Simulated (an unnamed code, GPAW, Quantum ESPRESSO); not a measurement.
# Bilayer GaSe: surface electronic structure, part 5 of 7

How far below the vacuum do the levels of bilayer GaSe lie, and where along the normal do they sit?

What experiments report for this system:
- Band energy, valence band maximum against Fermi level, 3 tetralayers: -1.3 eV (ARPES, 60 eV photons; MBE grown on bilayer graphene; 300 K; relative to Fermi level, so depends on doping and band alignment with the graphene substrate). “Tunable Quasiparticle Band Gap in Few Layer GaSe/graphene Van der Waals Heterostructures”, 2017, arxiv:1707.01288.

unnamed code, Quantum ESPRESSO 7.5 and GPAW 26.7.0; DFT, LDA, plane-wave PAW, default files, scalar-relativistic (the session's first sound run).

So far. Step 5 (With spin–orbit coupling): The path shows an indirect gap of 1.48 eV (valence top between K and Γ, conduction bottom at M). The least direct gap is 1.68 eV. Step 7 (Quantum ESPRESSO: planar potential): The two faces' values are one reading in the middle of a slightly sloping vacuum; the faces differ by about 0.11 eV.

## (8) Projected DOS and spectra

Level of this step: DFT, LDA, plane waves, ultrasoft GBRV pseudopotentials, scalar-relativistic (Quantum ESPRESSO).

projwfc.x splits the states by atom and shell, which the spectra need, since each shell has its own cross section.

projwfc.in reads:

```
&projwfc
  prefix = 'pes'
  outdir = './tmp'
  filpdos = 'pes'
  ngauss = 0
  degauss = 0.00882
  DeltaE = 0.05
  Emin = -27.97
  Emax = 14.03
/
```

On the command line:

```
$ OMP_NUM_THREADS=1 mpirun -n 4 projwfc.x -in projwfc.in > projwfc.out
```

The program printed:

```text
[banner, memory and clock lines left out]
Program PROJWFC v.7.5 starts

          URL

     ./tmp/pes.save/

     IMPORTANT: XC functional enforced from input :
     Exchange-correlation= PZ
                           (   1   1   0   0   0   0   0)
     Any further DFT definition will be discarded
     Please, verify this is what you really want

     negative rho (up, down):  6.445E-04 0.000E+00

     Gaussian broadening (read from input): ngauss,degauss=   0    0.008820

     Calling projwave ....
     one sub-group per band group will be used

     linear algebra parallelized on   4 procs

  Problem Sizes
  natomwfc =           64
  nx       =           32
  nbnd     =           61
  nkstot   =           19
  npwx     =         2440
  nkb      =          144

     Atomic states used for projection
     (read from pseudopotential files):

     state #   1: atom   1 (Se ), wfc  1 (l=0 m= 1)
     state #   2: atom   1 (Se ), wfc  2 (l=1 m= 1)
     state #   3: atom   1 (Se ), wfc  2 (l=1 m= 2)
     state #   4: atom   1 (Se ), wfc  2 (l=1 m= 3)
     state #   5: atom   2 (Ga ), wfc  1 (l=1 m= 1)
     state #   6: atom   2 (Ga ), wfc  1 (l=1 m= 2)
     state #   7: atom   2 (Ga ), wfc  1 (l=1 m= 3)
     state #   8: atom   2 (Ga ), wfc  2 (l=2 m= 1)
     state #   9: atom   2 (Ga ), wfc  2 (l=2 m= 2)
     state #  10: atom   2 (Ga ), wfc  2 (l=2 m= 3)
     state #  11: atom   2 (Ga ), wfc  2 (l=2 m= 4)
     state #  12: atom   2 (Ga ), wfc  2 (l=2 m= 5)
     state #  13: atom   2 (Ga ), wfc  3 (l=0 m= 1)
     state #  14: atom   2 (Ga ), wfc  4 (l=1 m= 1)
     state #  15: atom   2 (Ga ), wfc  4 (l=1 m= 2)
     state #  16: atom   2 (Ga ), wfc  4 (l=1 m= 3)
     state #  17: atom   3 (Ga ), wfc  1 (l=1 m= 1)
     state #  18: atom   3 (Ga ), wfc  1 (l=1 m= 2)
     state #  19: atom   3 (Ga ), wfc  1 (l=1 m= 3)
     state #  20: atom   3 (Ga ), wfc  2 (l=2 m= 1)
[...]
state #  29: atom   4 (Se ), wfc  1 (l=0 m= 1)
     state #  30: atom   4 (Se ), wfc  2 (l=1 m= 1)
     state #  31: atom   4 (Se ), wfc  2 (l=1 m= 2)
     state #  32: atom   4 (Se ), wfc  2 (l=1 m= 3)
     state #  33: atom   5 (Se ), wfc  1 (l=0 m= 1)
     state #  34: atom   5 (Se ), wfc  2 (l=1 m= 1)
     state #  35: atom   5 (Se ), wfc  2 (l=1 m= 2)
     state #  36: atom   5 (Se ), wfc  2 (l=1 m= 3)
[...]
state #  53: atom   7 (Ga ), wfc  2 (l=2 m= 2)
     state #  54: atom   7 (Ga ), wfc  2 (l=2 m= 3)
     state #  55: atom   7 (Ga ), wfc  2 (l=2 m= 4)
     state #  56: atom   7 (Ga ), wfc  2 (l=2 m= 5)
     state #  57: atom   7 (Ga ), wfc  3 (l=0 m= 1)
     state #  58: atom   7 (Ga ), wfc  4 (l=1 m= 1)
     state #  59: atom   7 (Ga ), wfc  4 (l=1 m= 2)
     state #  60: atom   7 (Ga ), wfc  4 (l=1 m= 3)
     state #  61: atom   8 (Se ), wfc  1 (l=0 m= 1)
     state #  62: atom   8 (Se ), wfc  2 (l=1 m= 1)
     state #  63: atom   8 (Se ), wfc  2 (l=1 m= 2)
     state #  64: atom   8 (Se ), wfc  2 (l=1 m= 3)

 k =   0.0000000000  0.0000000000  0.0000000000
==== e(   1) =   -92.54151 eV ====
     psi = 0.498*[#  38]+0.498*[#  39]+0.002*[#  50]+0.002*[#  51]
    |psi|^2 = 1.000
==== e(   2) =   -92.54151 eV ====
     psi = 0.498*[#  38]+0.498*[#  39]+0.002*[#  50]+0.002*[#  51]
    |psi|^2 = 1.000
==== e(   3) =   -92.52843 eV ====
     psi = 0.498*[#  50]+0.498*[#  51]+0.002*[#  38]+0.002*[#  39]
    |psi|^2 = 1.000
==== e(   4) =   -92.52843 eV ====
     psi = 0.498*[#  50]+0.498*[#  51]+0.002*[#  38]+0.002*[#  39]
    |psi|^2 = 1.000
==== e(   5) =   -92.50899 eV ====
     psi = 0.768*[#  37]+0.232*[#  49]
    |psi|^2 = 1.000
==== e(   6) =   -92.48690 eV ====
     psi = 0.498*[#  18]+0.498*[#  19]+0.002*[#   6]+0.002*[#   7]
    |psi|^2 = 1.000
==== e(   7) =   -92.48690 eV ====
     psi = 0.498*[#  18]+0.498*[#  19]+0.002*[#   6]+0.002*[#   7]
    |psi|^2 = 1.000
==== e(   8) =   -92.48394 eV ====
     psi = 0.768*[#  49]+0.232*[#  37]
    |psi|^2 = 1.000
==== e(   9) =   -92.47137 eV ====
     psi = 0.498*[#   6]+0.498*[#   7]+0.002*[#  18]+0.002*[#  19]
    |psi|^2 = 1.000
==== e(  10) =   -92.47137 eV ====
     psi = 0.498*[#   6]+0.498*[#   7]+0.002*[#  18]+0.002*[#  19]
    |psi|^2 = 1.000
==== e(  11) =   -92.45347 eV ====
     psi = 0.796*[#  17]+0.203*[#   5]
    |psi|^2 = 1.000
==== e(  12) =   -92.42720 eV ====
     psi = 0.796*[#   5]+0.203*[#  17]
    |psi|^2 = 1.000
==== e(  13) =   -13.65560 eV ====
     psi = 0.503*[#  40]+0.460*[#  52]+0.015*[#  33]+0.010*[#  61]+0.002*[#  34]
          +0.002*[#  46]+0.002*[#  62]+0.002*[#  45]+0.002*[#  58]+0.001*[#  57]

    |psi|^2 = 1.000
==== e(  14) =   -13.60085 eV ====
     psi = 0.508*[#  20]+0.452*[#   8]+0.016*[#  29]+0.010*[#   1]+0.002*[#  26]
          +0.002*[#  30]+0.002*[#  25]+0.002*[#   2]+0.001*[#  14]+0.001*[#  13]

    |psi|^2 = 1.000
==== e(  15) =   -13.49136 eV ====
     psi = 0.194*[#  41]+0.194*[#  42]+0.168*[#  53]+0.168*[#  54]+0.080*[#  43]
          +0.080*[#  44]+0.055*[#  55]+0.055*[#  56]+0.001*[#  35]+0.001*[#  36]
          +0.001*[#  63]+0.001*[#  64]
    |psi|^2 = 1.000
==== e(  16) =   -13.49136 eV ====
     psi = 0.194*[#  41]+0.194*[#  42]+0.168*[#  53]+0.168*[#  54]+0.080*[#  43]
          +0.080*[#  44]+0.055*[#  55]+0.055*[#  56]+0.001*[#  35]+0.001*[#  36]
          +0.001*[#  63]+0.001*[#  64]
    |psi|^2 = 1.000
[...]
psi = 0.196*[#  21]+0.196*[#  22]+0.163*[#   9]+0.163*[#  10]+0.085*[#  23]
          +0.085*[#  24]+0.053*[#  11]+0.053*[#  12]+0.001*[#  31]+0.001*[#  32]

[...]
psi = 0.196*[#  21]+0.196*[#  22]+0.163*[#   9]+0.163*[#  10]+0.085*[#  23]
          +0.085*[#  24]+0.053*[#  11]+0.053*[#  12]+0.001*[#  31]+0.001*[#  32]

[...]
psi = 0.367*[#  43]+0.367*[#  44]+0.082*[#  53]+0.082*[#  54]+0.036*[#  41]
          +0.036*[#  42]+0.014*[#  55]+0.014*[#  56]+0.001*[#  35]+0.001*[#  36]

[...]
psi = 0.367*[#  43]+0.367*[#  44]+0.082*[#  53]+0.082*[#  54]+0.036*[#  41]
          +0.036*[#  42]+0.014*[#  55]+0.014*[#  56]+0.001*[#  35]+0.001*[#  36]

[...]
psi = 0.412*[#  55]+0.412*[#  56]+0.049*[#  41]+0.049*[#  42]+0.037*[#  43]
          +0.037*[#  44]+0.002*[#  63]+0.002*[#  64]
[...]
psi = 0.412*[#  55]+0.412*[#  56]+0.049*[#  41]+0.049*[#  42]+0.037*[#  43]
          +0.037*[#  44]+0.002*[#  63]+0.002*[#  64]
[...]
psi = 0.374*[#  23]+0.374*[#  24]+0.083*[#   9]+0.083*[#  10]+0.035*[#  21]
          +0.035*[#  22]+0.007*[#  11]+0.007*[#  12]+0.001*[#  31]+0.001*[#  32]

[...]
psi = 0.374*[#  23]+0.374*[#  24]+0.083*[#   9]+0.083*[#  10]+0.035*[#  21]
[...]
+0.002*[#  26]+0.002*[#  46]+0.001*[#  58]+0.001*[#  57]
[...]
+0.003*[#   1]
[...]
+0.001*[#   2]+0.001*[#  41]+0.001*[#  42]+0.001*[#  30]
[...]
+0.001*[#   2]+0.001*[#  30]
[...]
+0.001*[#  34]+0.001*[#  43]+0.001*[#  44]+0.001*[#  62]
[...]
+0.001*[#  43]+0.001*[#  44]
[...]
+0.002*[#  30]+0.001*[#  62]+0.001*[#   3]+0.001*[#   4]
[...]
+0.001*[#  12]
[...]
+0.002*[#  20]+0.002*[#  46]
[...]
+0.002*[#  58]+0.001*[#   8]+0.001*[#  14]+0.001*[#  52]
[...]
+0.007*[#  47]+0.007*[#  48]
[...]
+0.001*[#  20]+0.001*[#  45]
[...]
+0.002*[#  15]+0.002*[#  16]
[...]
+0.001*[#  47]+0.001*[#  48]
[...]
+0.002*[#  16]+0.001*[#   2]
[...]
+0.002*[#  34]+0.002*[#  62]
[...]
+0.001*[#  63]+0.001*[#  64]
[...]
+0.002*[#   1]+0.002*[#  34]
[...]
k =   0.0000000000  0.1924500898  0.0000000000
[...]
psi = 0.768*[#  37]+0.232*[#  49]
[...]
psi = 0.767*[#  49]+0.232*[#  37]
[...]
psi = 0.796*[#  17]+0.203*[#   5]
[...]
psi = 0.796*[#   5]+0.203*[#  17]
[...]
+0.003*[#  57]+0.001*[#   1]+0.001*[#  11]+0.001*[#  12]
[...]
+0.002*[#  27]+0.002*[#  28]+0.001*[#  30]+0.001*[#  52]
[...]
+0.002*[#  31]+0.002*[#  32]+0.002*[#  40]+0.001*[#  20]
[...]
+0.005*[#  16]+0.003*[#  59]+0.003*[#  60]+0.002*[#  25]
[...]
+0.008*[#  47]+0.008*[#  48]+0.001*[#  31]+0.001*[#  32]
[...]
+0.002*[#   1]+0.002*[#  34]+0.002*[#  58]+0.001*[#  30]
[...]
k =   0.0000000000  0.2886751346  0.0000000000
[...]
psi = 0.768*[#  37]+0.232*[#  49]
[...]
psi = 0.768*[#  49]+0.232*[#  37]
[...]
psi = 0.796*[#  17]+0.203*[#   5]
[...]
psi = 0.796*[#   5]+0.203*[#  17]
[...]
+0.002*[#  52]+0.001*[#  30]+0.001*[#  55]+0.001*[#  56]
[...]
+0.002*[#  45]+0.002*[#  57]+0.002*[#  33]+0.001*[#  61]
[...]
+0.002*[#  25]+0.002*[#  13]+0.002*[#  29]+0.001*[#   1]
[...]
+0.002*[#  26]+0.002*[#  43]+0.002*[#  44]+0.002*[#   2]
[...]
+0.009*[#  47]+0.009*[#  48]+0.004*[#  31]+0.004*[#  32]
[...]
k =   0.0000000000  0.3849001795  0.0000000000
[...]
psi = 0.767*[#  37]+0.232*[#  49]
[...]
psi = 0.767*[#  49]+0.232*[#  37]
[...]
psi = 0.796*[#  17]+0.204*[#   5]
[...]
psi = 0.796*[#   5]+0.204*[#  17]
[...]
+0.001*[#  62]
[...]
+0.003*[#  55]+0.003*[#  56]+0.001*[#  11]+0.001*[#  12]
[...]
+0.007*[#  28]+0.005*[#  47]+0.005*[#  48]+0.004*[#  59]+0.004*[# 
[... cut ...]
53]+0.014*[#  54]
[...]
+0.033*[#  10]+0.008*[#  21]+0.008*[#  22]
[...]
+0.037*[#  22]+0.012*[#   9]+0.012*[#  10]
[...]
+0.047*[#  56]+0.037*[#  43]+0.037*[#  44]
[...]
+0.048*[#  12]+0.036*[#  23]+0.036*[#  24]
[...]
+0.002*[#  44]
[...]
+0.002*[#  24]
[...]
+0.001*[#  54]
[...]
+0.001*[#  42]+0.001*[#  31]+0.001*[#  32]
[...]
+0.002*[#  55]+0.002*[#  56]+0.001*[#  57]
[...]
+0.001*[#   2]
[...]
+0.002*[#  29]
[...]
+0.002*[#  33]+0.002*[#  31]+0.002*[#  32]
[...]
+0.001*[#  60]
[...]
+0.005*[#  29]+0.004*[#   1]
[...]
+0.005*[#  60]+0.003*[#  61]
[...]
+0.006*[#   1]+0.003*[#  58]+0.003*[#  61]+0.001*[#  25]
[...]
+0.004*[#   1]+0.004*[#  33]+0.002*[#  58]+0.001*[#  25]
[...]
+0.003*[#  29]+0.001*[#  58]
[...]
+0.003*[#  46]+0.003*[#  26]+0.003*[#  61]
[...]
psi = 0.079*[#  59]+0.079*[#  60]+0.070*[#  15]+0.070*[#  16]+0.062*[#  27]
[...]
+0.004*[#  26]+0.004*[#  14]
[...]
psi = 0.094*[#  46]+0.088*[#  26]+0.042*[#  59]+0.042*[#  60]+0.030*[#  57]
[...]
+0.002*[#  14]+0.001*[#  34]
[...]
psi = 0.069*[#  14]+0.063*[#  15]+0.063*[#  16]+0.047*[#  47]+0.047*[#  48]
[...]
+0.001*[#  61]+0.001*[#  62]
[...]
psi = 0.074*[#  46]+0.071*[#  58]+0.060*[#  26]+0.044*[#  45]+0.040*[#  57]
[...]
+0.003*[#   1]+0.002*[#  61]
[...]
psi = 0.110*[#  14]+0.047*[#   3]+0.047*[#   4]+0.040*[#  25]+0.035*[#  13]
[...]
+0.006*[#  62]+0.004*[#  33]+0.003*[#  46]+0.003*[#   1]+0.003*[#   2]
          +0.003*[#  34]
[...]
psi = 0.076*[#  58]+0.057*[#  59]+0.057*[#  60]+0.053*[#  47]+0.053*[#  48]
          +0.026*[#  27]+0.026*[#  28]+0.024*[#  46]+0.023*[#  45]+0.017*[#  15]
          +0.017*[#  16]+0.016*[#  14]+0.015*[#  63]+0.015*[#  64]+0.010*[#  35]
          +0.010*[#  36]+0.008*[#   3]+0.008*[#   4]+0.008*[#  61]+0.008*[#  31]
          +0.008*[#  32]+0.006*[#  33]+0.006*[#  34]+0.005*[#  26]+0.004*[#  57]
          +0.001*[#   1]+0.001*[#   2]+0.001*[#  30]+0.001*[#  62]
[...]
k =   0.1666666667  0.5773502692  0.0000000000
[...]
psi = 0.498*[#  38]+0.498*[#  39]+0.002*[#  50]+0.002*[#  51]
[...]
psi = 0.498*[#  38]+0.498*[#  39]+0.002*[#  50]+0.002*[#  51]
[...]
psi = 0.498*[#  50]+0.498*[#  51]+0.002*[#  38]+0.002*[#  39]
[...]
psi = 0.498*[#  50]+0.498*[#  51]+0.002*[#  38]+0.002*[#  39]
[...]
psi = 0.767*[#  37]+0.233*[#  49]
[...]
psi = 0.498*[#  18]+0.498*[#  19]+0.001*[#   6]+0.001*[#   7]
    |psi|^2 = 1.000
==== e(   7) =   -92.48736 eV ====
     psi = 0.498*[#  18]+0.498*[#  19]+0.001*[#   6]+0.001*[#   7]
    |psi|^2 = 1.000
==== e(   8) =   -92.48395 eV ====
     psi = 0.767*[#  49]+0.232*[#  37]
    |psi|^2 = 1.000
==== e(   9) =   -92.47199 eV ====
     psi = 0.498*[#   6]+0.498*[#   7]+0.001*[#  18]+0.001*[#  19]
    |psi|^2 = 1.000
==== e(  10) =   -92.47184 eV ====
     psi = 0.498*[#   6]+0.498*[#   7]+0.001*[#  18]+0.001*[#  19]
    |psi|^2 = 1.000
==== e(  11) =   -92.45355 eV ====
     psi = 0.796*[#  17]+0.204*[#   5]
    |psi|^2 = 1.000
==== e(  12) =   -92.42722 eV ====
     psi = 0.795*[#   5]+0.204*[#  17]
    |psi|^2 = 1.000
==== e(  13) =   -13.76111 eV ====
     psi = 0.154*[#  41]+0.154*[#  42]+0.109*[#  43]+0.109*[#  44]+0.106*[#  53]
          +0.106*[#  54]+0.065*[#  33]+0.064*[#  55]+0.064*[#  56]+0.039*[#  61]
          +0.005*[#  40]+0.004*[#  52]+0.004*[#  47]+0.004*[#  48]+0.002*[#  59]
          +0.002*[#  60]+0.002*[#  34]
    |psi|^2 = 0.999
==== e(  14) =   -13.70769 eV ====
     psi = 0.157*[#  21]+0.157*[#  22]+0.114*[#  23]+0.114*[#  24]+0.099*[#   9]
          +0.099*[#  10]+0.068*[#  29]+0.059*[#  11]+0.059*[#  12]+0.036*[#   1]
```

Numbers from this step:

| Quantity | Value |
| --- | --- |
| gap from the DOS mesh | 1.495 eV |
| share of occupied states in no projected shell | 0.0019 of the occupied states in the window |

Simulated valence spectra by photon energy, shown to 13 eV, since a deeper line would dwarf them at some energies; the 100 % can be that line's tail at the edge; this run's widths, added to any smearing of the DOS itself: Gaussian 0.3 eV, Lorentzian 0.1 eV. Table of intensity by binding energy, zero at the valence-band maximum; values in % of the maximum within 13 eV:

```tsv
binding energy (eV)	21.2 eV	40.8 eV	250 eV	1486.7 eV	8047.8 eV
-1	0.490	0.528	0.342	0.405	0.164
0	8.31	8.20	3.06	6.11	2.65
1	40.2	40.1	13.7	27.9	11.1
2	93.4	91.9	30.7	63.0	24.3
3	65.9	64.9	22.0	45.2	17.6
4	48.2	47.8	17.8	37.0	16.8
5	10.1	12.5	5.49	10.8	7.12
6	15.4	19.9	8.23	16.3	10.7
7	20.3	35.0	17.4	36.0	30.6
8	1.26	2.05	1.79	2.13	1.54
9	0.268	0.685	1.50	0.768	0.380
10	0.149	0.704	2.11	0.873	0.386
11	0.100	1.11	3.56	1.49	0.754
12	-	9.20	16.9	12.9	11.6
```

Maxima picked by a test of local sharpness, so broad peaks and shoulders can be missing; peaks within 0.45 eV of a curve's cut are left out. Valence peaks, by row:

```tsv
photon energy (eV)	binding energy (eV)	height (% of the maximum within 13 eV)	main shell	its share (%)
21.2	7.298	22.26	Se 4p	96.65
21.2	6.448	28.95	Se 4p	93.85
21.2	3.948	48.68	Se 4p	91.29
21.2	2.148	100	Se 4p	94.91
40.8	14.75	724.7	Ga 3d	98.41
40.8	12.55	61.38	Se 4s	71.34
40.8	7.298	37	Se 4p	52.32
40.8	6.648	40.66	Se 4p	54.54
40.8	3.898	49.85	Se 4p	83.31
40.8	2.948	65.42	Se 4p	90.27
40.8	2.198	100	Se 4p	91.82
250	14.75	3598	Ga 3d	99.79
250	12.55	100	Ga 3d	62.37
250	7.298	17.34	Ga 4s	47.46
250	6.748	19.13	Ga 4s	38.39
250	3.948	18.12	Se 4p	65.8
250	2.148	32.71	Se 4p	78.31
1487	14.75	930.7	Ga 3d	98.22
1487	12.55	100	Se 4s	78.86
1487	7.298	35.78	Ga 4s	52.18
1487	6.748	39.62	Ga 4s	41.83
1487	3.948	37.32	Se 4p	71.81
1487	2.148	66.69	Se 4p	84.62
8048	14.95	65.12	Se 4s	51.38
8048	12.55	100	Se 4s	96.14
8048	6.798	33.07	Ga 4s	58.03
8048	5.148	7.546	Ga 4s	41.4
8048	4.448	16.54	Se 4p	46.69
8048	3.948	17.01	Se 4p	53.16
8048	2.198	25.44	Se 4p	74.49
```

Spectra as before, but with a recipe of its own (widths, and in some runs the light), which changes peak heights and what is resolved: Gaussian 0.3 eV, Lorentzian 0.1 eV plus 0 times the binding energy, linear light, analyser at 0°, emission 30° from the normal, Fermi edge at 300 K; some photon energies differ too.

(Part 5 of 7 ends here.)

[Logs are printed without paths, hosts, clocks, repeated set-up lines and the standing remarks that a program may print on its own settings, such as how far it seeks lower states.]

[Hosts, paths, dates, database ids (printed as entryN), source tags and the programs' standing remarks are cut or masked in the printed files.]

[Maps of the electrostatic potential energy from the unnamed code leave out the sawtooth potential of an applied field or a dipole correction, so their vacuum need not be flat; work functions include it.]
